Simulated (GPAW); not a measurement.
# Magnetic state of Ba2FeReO6 from several starts, part 2 of 2

Does Ba2FeReO6 prefer parallel or opposed moments, or none?

GPAW 26.7.0; PBE with U = 4.5 eV on Fe d and U = 1.5 eV on Re d; plane waves with GPAW's PAW setups, scalar-relativistic.

So far. Step 2 (Order 1, typed as ferro ++): After 17 cycles the largest moment stands at 4.16 μB.

## (3) Start 2: ferri +-

An opposed order shows whether the pairs that it reverses prefer unlike signs.

The input, order2.py:

```python
import json
import numpy as np
from ase import Atoms
from ase.parallel import paropen, parprint
from gpaw import GPAW

atoms = Atoms(['Ba', 'Ba', 'Fe', 'Re', 'O', 'O', 'O', 'O', 'O', 'O'],
    cell=[[0.0, 4.07967113, 4.07967113],
         [4.07967113, 0.0, 4.07967113],
         [4.07967113, 4.07967113, 0.0]],
    scaled_positions=[[0.25, 0.25, 0.25],
         [0.75, 0.75, 0.75],
         [0.0, 0.0, 0.0],
         [0.5, 0.5, 0.5],
         [0.743139, 0.256861, 0.743139],
         [0.256861, 0.743139, 0.256861],
         [0.256861, 0.743139, 0.743139],
         [0.256861, 0.256861, 0.743139],
         [0.743139, 0.256861, 0.256861],
         [0.743139, 0.743139, 0.256861]],
    pbc=True,
    magmoms=[0.0, 0.0, 4.0, -2.0, 0.0, 0.0, 0.0, 0.0, 0.0, 0.0])
atoms.calc = GPAW(mode={'name': 'pw', 'ecut': 700},
    xc='PBE',
    kpts={'size': (6, 6, 6), 'gamma': True},
    occupations={'name': 'fermi-dirac', 'width': 0.05},
    convergence={'density': 1e-05, 'energy': 1e-05},
    maxiter=200,
    setups={'Fe': ':d,4.5', 'Re': ':d,1.5'},
    symmetry={'tolerance': 1e-4},
    txt='order2.txt')
e = atoms.get_potential_energy(force_consistent=True)
res = {'free_energy': e, 'energy_sigma0': atoms.get_potential_energy(), 'fermi_energy': atoms.calc.get_fermi_level()}
res['moments'] = atoms.get_magnetic_moments().tolist()
res['total'] = atoms.get_magnetic_moment()
parprint('site moments (muB):', np.round(res['moments'], 3))
parprint(f"total moment: {res['total']:.3f} muB")
parprint(f'free energy: {e:.6f} eV')
atoms.calc.write('order2.gpw')
with paropen('results.json', 'w') as f:
    json.dump(res, f)
```

On the command line:

```bash
OMP_NUM_THREADS=1 mpirun -n 4 gpaw python order2.py > order2.log
```

Numbers of over 12 decimals in the logs are rounded to 6 here.

The program printed:

```text
site moments (muB): [-4.000e-03 -4.000e-03  4.113e+00 -1.321e+00  3.800e-02  3.800e-02
  3.800e-02  3.800e-02  3.800e-02  3.800e-02]
total moment: 3.000 muB
free energy: -73.860748 eV

--- order2.txt ---
Input parameters:
  mode=PW(ecut=700),
  convergence={'density': 1e-05, 'energy': 1e-05},
  kpts=MonkhorstPack(size=(6, 6, 6), gamma=True),
  maxiter=200,
  occupations=Occupations(name='fermi-dirac', width=0.05),
  setups={'Fe': ':d,4.5', 'Re': ':d,1.5'},
  symmetry=Symmetry(tolerance=0.0001),
  xc=XC(name='PBE')

Diagonalizing LCAO Hamiltonian
Converting LCAO to pw mode

                          Ba
                    O
                     O
               O    Re   O
                  O

                    O
             Ba

       Fe

Atoms  # Å, Bohr magnetons
|   | symbol |        x |        y |        z |    initial magnetic moments |
|---|--------|----------|----------|----------|-----------------------------|
| 0 |     Ba | 2.039836 | 2.039836 | 2.039836 | ( 0.0000,  0.0000,  0.0000) |
| 1 |     Ba | 6.119507 | 6.119507 | 6.119507 | ( 0.0000,  0.0000,  0.0000) |
| 2 |     Fe | 0.000000 | 0.000000 | 0.000000 | ( 0.0000,  0.0000,  4.0000) |
| 3 |     Re | 4.079671 | 4.079671 | 4.079671 | ( 0.0000,  0.0000, -2.0000) |
| 4 |      O | 4.079671 | 6.063525 | 4.079671 | ( 0.0000,  0.0000,  0.0000) |
| 5 |      O | 4.079671 | 2.095817 | 4.079671 | ( 0.0000,  0.0000,  0.0000) |
| 6 |      O | 6.063525 | 4.079671 | 4.079671 | ( 0.0000,  0.0000,  0.0000) |
| 7 |      O | 4.079671 | 4.079671 | 2.095817 | ( 0.0000,  0.0000,  0.0000) |
| 8 |      O | 2.095817 | 4.079671 | 4.079671 | ( 0.0000,  0.0000,  0.0000) |
| 9 |      O | 4.079671 | 4.079671 | 6.063525 | ( 0.0000,  0.0000,  0.0000) |

Unit cell  # Å
| periodic |        x |        y |        z |  lengths |    angles |
|----------|----------|----------|----------|----------|-----------|
|      yes | 0.000000 | 4.079671 | 4.079671 | 5.769526 | 60.000000 |
|      yes | 4.079671 | 0.000000 | 4.079671 | 5.769526 | 60.000000 |
|      yes | 4.079671 | 4.079671 | 0.000000 | 5.769526 | 60.000000 |

Number of symmetries: 48

BZ-sampling:
  Number of BZ points: 216
  Number of IBZ points: 16

  Monkhorst-Pack size: [6, 6, 6]
  Monkhorst-Pack shift: [0.083333, 0.083333, 0.083333]

Plane wave coefficients: 5769
Cutoff: 700.0 eV

Spin-components: 2 (collinear spins)
Bands:           52
Projectors:      54
Spin-degeneracy: 1
Datatype:        complex128

Parallelization:
  kpt:    4
  domain: 1
  band:   1

Density:
  Valence electrons: 77.0
  Components: 2
  Grid points: [36 36 36]
  Charge: 0.0  # |e|

Potential:
  Grid points: [36 36 36]

[... setups left out ...]
Reference energy: -943107.808945  # eV

eigensolver:
  PPCG
  Converge bands: occupied
  niter=2

density mixing:
  MSR1-Mixer
  Pratt-step length: 0.05
  Maximum mixing coefficient: 0.75
  Old densities: 10
  SVD Regularization: 0.005
  Good broyden scale: 1.0
  Trust region scale: 1.0
  Backstep threshold: 4.0
  History deletion threshold: 6.0
  Fourier metric: weight=20.0, sigma=0.015

occupation numbers:
  Fermi-Dirac:
    width: 0.0500  # eV

poisson solver:
  ecut: 5600.0  # eV

xc functional:
  name: PBE with 2 nearest neighbor stencil

convergence criteria:
- Maximum integral of absolute [dens]ity change: 1e-05 electrons / valence electron
- Maximum [total energy] change in last 3 cyles: 1e-05 eV / valence electron
- Maximum integral of absolute [eigenst]ate change: 4e-08 eV^2 / valence electron
maximum number of iterations: 200

SCF iterations
|iter     |      energy | eigst |  dens |  magmom |
|---------|-------------|-------|-------|---------|
|iter:   1|       0s |  -81.720756 | +0.25 |       |  +2.0017|
|iter:   2|       5s |  -79.062387 | -0.91 | -0.82 |  +2.0516|
|iter:   3|      10s |  -73.664309 | -0.34 | -0.88 |  +2.4533|
|iter:   4|      15s |  -73.792283 | -1.72 | -1.34 |  +2.6544|
|iter:   5|      20s |  -73.963803 | -1.96 | -1.53 |  +2.7810|
|iter:   6|      24s |  -73.835767 | -2.32 | -1.47 |  +2.8790|
|iter:   7|      30s |  -73.847247 | -3.01 | -1.89 |  +2.9944|
|iter:   8|      34s |  -73.848801 | -4.01 | -2.57 |  +3.0031|
|iter:   9|      39s |  -73.849245 | -4.67 | -2.89 |  +3.0014|
|iter:  10|      44s |  -73.849303c| -5.34 | -3.29 |  +3.0005|
|iter:  11|      48s |  -73.849313c| -6.25 | -3.78 |  +2.9999|
|iter:  12|      53s |  -73.849315c| -6.92 | -4.23 |  +2.9999|
|iter:  13|      57s |  -73.849314c| -7.59c| -4.70 |  +3.0000|
|iter:  14|      60s |  -73.849314c| -7.70c| -5.31c|  +3.0000|

Converged in 14 steps
Energy contributions relative to reference atoms: (reference = -943107.808945)

Energy contributions:
  Kinetic:          64.006563
  Coulomb:         -63.765323
  Zero:              1.208452
  External:          0.000000
  Xc:              -75.287572
  Entropy:          -0.022868
  Spinorbit:         0.000000
  ----------------------------
  Free energy:     -73.860748
  Extrapolated:    -73.849314

dipole moment: (-19.963656, -19.963656, -19.963656)  # |e|*Ang

Total magnetic moment: (0.000000, 0.000000, 3.000011)

Local magnetic moments
|        x |        y |         z |
|----------|----------|-----------|
| 0.000000 | 0.000000 | -0.004460 |  # Ba   0
| 0.000000 | 0.000000 | -0.004460 |  # Ba   1
| 0.000000 | 0.000000 |  4.113059 |  # Fe   2
| 0.000000 | 0.000000 | -1.321388 |  # Re   3
| 0.000000 | 0.000000 |  0.038294 |  # O    4
| 0.000000 | 0.000000 |  0.038294 |  # O    5
| 0.000000 | 0.000000 |  0.038294 |  # O    6
| 0.000000 | 0.000000 |  0.038294 |  # O    7
| 0.000000 | 0.000000 |  0.038294 |  # O    8
| 0.000000 | 0.000000 |  0.038294 |  # O    9

Fermi level: 9.208
Eigenvalues  # (at kpt = [0.000, 0.000, 0.000])
| band index |      eig [eV] | occ [0-1] |      eig [eV] | occ [0-1] |
|------------|---------------|-----------|---------------|-----------|
|          0 |       -34.144 |     1.000 |       -35.052 |     1.000 |
|        ... |               |           |               |           |
|         31 |         6.185 |     1.000 |         6.959 |     1.000 |
|         32 |         6.185 |     1.000 |         7.283 |     1.000 |
|         33 |         6.185 |     1.000 |         7.283 |     1.000 |
|         34 |         6.875 |     1.000 |         7.283 |     1.000 |
|         35 |         6.875 |     1.000 |         8.166 |     1.000 |
|         36 |         6.875 |     1.000 |         8.166 |     1.000 |
|         37 |         7.222 |     1.000 |         8.166 |     1.000 |
|         38 |         7.222 |     1.000 |        10.628 |     0.000 |
|         39 |         7.222 |     1.000 |        10.628 |     0.000 |
|         40 |        10.460 |     0.000 |        10.639 |     0.000 |
|         41 |        10.460 |     0.000 |        10.639 |     0.000 |
|         42 |        10.460 |     0.000 |        10.639 |     0.000 |
|         43 |        12.371 |     0.000 |        12.347 |     0.000 |
|         44 |        12.371 |     0.000 |        12.347 |     0.000 |
|         45 |        13.340 |     0.000 |        13.449 |     0.000 |
|         46 |        13.716 |     0.000 |        13.689 |     0.000 |
|        ... |               |           |               |           |
|         51 |        17.341 |     0.000 |        15.613 |     0.000 |

No gap
No difference between direct/indirect transitions
```

Wall time 70 s (4 MPI ranks of Arm Neoverse V2, shared host); peak memory 1.4 GiB; 4.7 min of CPU time.

Spin moment in the augmentation sphere by atom:

```
atom  spin moment in the augmentation sphere (μB)
 Ba1                                         0.00
 Ba2                                         0.00
 Fe3                                         4.11
 Re4                                        -1.32
  O5                                         0.04
  O6                                         0.04
  O7                                         0.04
  O8                                         0.04
  O9                                         0.04
 O10                                         0.04
```

This step gave:

```yaml
magnetization: 3.000 μB
final_state: ferrimagnetic
```

It lies 225 meV a seeded atom under the first start, and its largest moment is 4.11 μB against 4.16 μB.

## (4) Order 3, typed as no spin polarisation

A run without seeds gives the energy of the state without moments.

nospin.py is the script of step 3 with these lines changed:

```diff
@@ -20,4 +20,3 @@
          [0.743139, 0.743139, 0.256861]],
-    pbc=True,
-    magmoms=[0.0, 0.0, 4.0, -2.0, 0.0, 0.0, 0.0, 0.0, 0.0, 0.0])
+    pbc=True)
 atoms.calc = GPAW(mode={'name': 'pw', 'ecut': 700},
@@ -30,11 +29,7 @@
     symmetry={'tolerance': 1e-4},
-    txt='order2.txt')
+    txt='nospin.txt')
 e = atoms.get_potential_energy(force_consistent=True)
 res = {'free_energy': e, 'energy_sigma0': atoms.get_potential_energy(), 'fermi_energy': atoms.calc.get_fermi_level()}
-res['moments'] = atoms.get_magnetic_moments().tolist()
-res['total'] = atoms.get_magnetic_moment()
-parprint('site moments (muB):', np.round(res['moments'], 3))
-parprint(f"total moment: {res['total']:.3f} muB")
 parprint(f'free energy: {e:.6f} eV')
-atoms.calc.write('order2.gpw')
+atoms.calc.write('nospin.gpw')
 with paropen('results.json', 'w') as f:
```

On the command line:

```bash
OMP_NUM_THREADS=1 mpirun -n 4 gpaw python nospin.py > nospin.log
```

The program printed:

```text
free energy: -71.468382 eV

--- nospin.txt ---
Input parameters:
  mode=PW(ecut=700),
  convergence={'density': 1e-05, 'energy': 1e-05},
  kpts=MonkhorstPack(size=(6, 6, 6), gamma=True),
  maxiter=200,
  occupations=Occupations(name='fermi-dirac', width=0.05),
  setups={'Fe': ':d,4.5', 'Re': ':d,1.5'},
  symmetry=Symmetry(tolerance=0.0001),
  xc=XC(name='PBE')

Diagonalizing LCAO Hamiltonian
Converting LCAO to pw mode

[...]
|        ... |               |           |
|         30 |         6.374 |     2.000 |
|         31 |         6.374 |     2.000 |
|         32 |         6.751 |     2.000 |
|         33 |         6.751 |     2.000 |
[...]
|         43 |        12.231 |     0.000 |
|         44 |        12.231 |     0.000 |
|         45 |        13.453 |     0.000 |
|        ... |               |           |
|         50 |        15.140 |     0.000 |

No gap
No difference between direct/indirect transitions


[key lines of the parts left out:]
Free energy:     -71.468382
Converged in 19 steps
dipole moment: (-19.583950, -19.583950, -19.583950)  # |e|*Ang
Fermi level: 9.361
```

Wall time 46 s (4 MPI ranks); peak memory 1.2 GiB.

This step gave:

| Quantity | Value |
| --- | --- |
| final state | non-magnetic (no spin polarisation) |

It lies 971 meV a seeded atom over the first start.

## (5) The states side by side

These are free energies at a smearing of 0.05 eV, so its entropy term is in the differences. They are divided by the number of seeded atoms, so that cells of unlike size compare.

Orders:

```
               start    final state  typed order kept  energy over the lowest (meV a seeded atom)  largest site moment (μB)  net moment (μB a primitive cell)  mesh matched  CPU time (s)
            ferro ++  ferromagnetic               yes                                       224.9                     4.164                              6.43           yes         340.9
            ferri +-  ferrimagnetic               yes                                           0                     4.113                                 3           yes         279.9
no spin polarisation   non-magnetic                 -                                        1196                         0                                 0           yes         184.6
```

## (6) Outcome

```json
{
  "lowest state found": "ferrimagnetic (typed ferri +-)",
  "largest site moment": "4.11 μB",
  "next state": "ferromagnetic, 225 meV a seeded atom higher",
  "run without spin seeds, over the lowest": "1196 meV a seeded atom"
}
```

**Reading.** The lowest state found is ferrimagnetic, reached from the start ferri +-, with moments up to 4.11 μB. The next state costs 225 meV a seeded atom. Under a U a spinless open shell is left with part-filled orbitals, which the U penalises, so its energy is no clean measure of what the moments gain. Only 3 starts are shown; other collinear patterns, canted and longer-period orders are not.

[Logs and program files are shortened in this print: banners, set-up blocks, solver, clock and traceback lines can be left out without a mark of their own.]

[Logs are printed without paths, hosts, clocks, repeated set-up lines and the standing remarks that a program may print on its own settings, such as how far it seeks lower states.]

[Hosts, paths, dates, database ids (printed as entryN), source tags and the programs' standing remarks are cut or masked in the printed files.]

[Where a cell is said to come from a database of computed structures, the database is the Materials Project.]
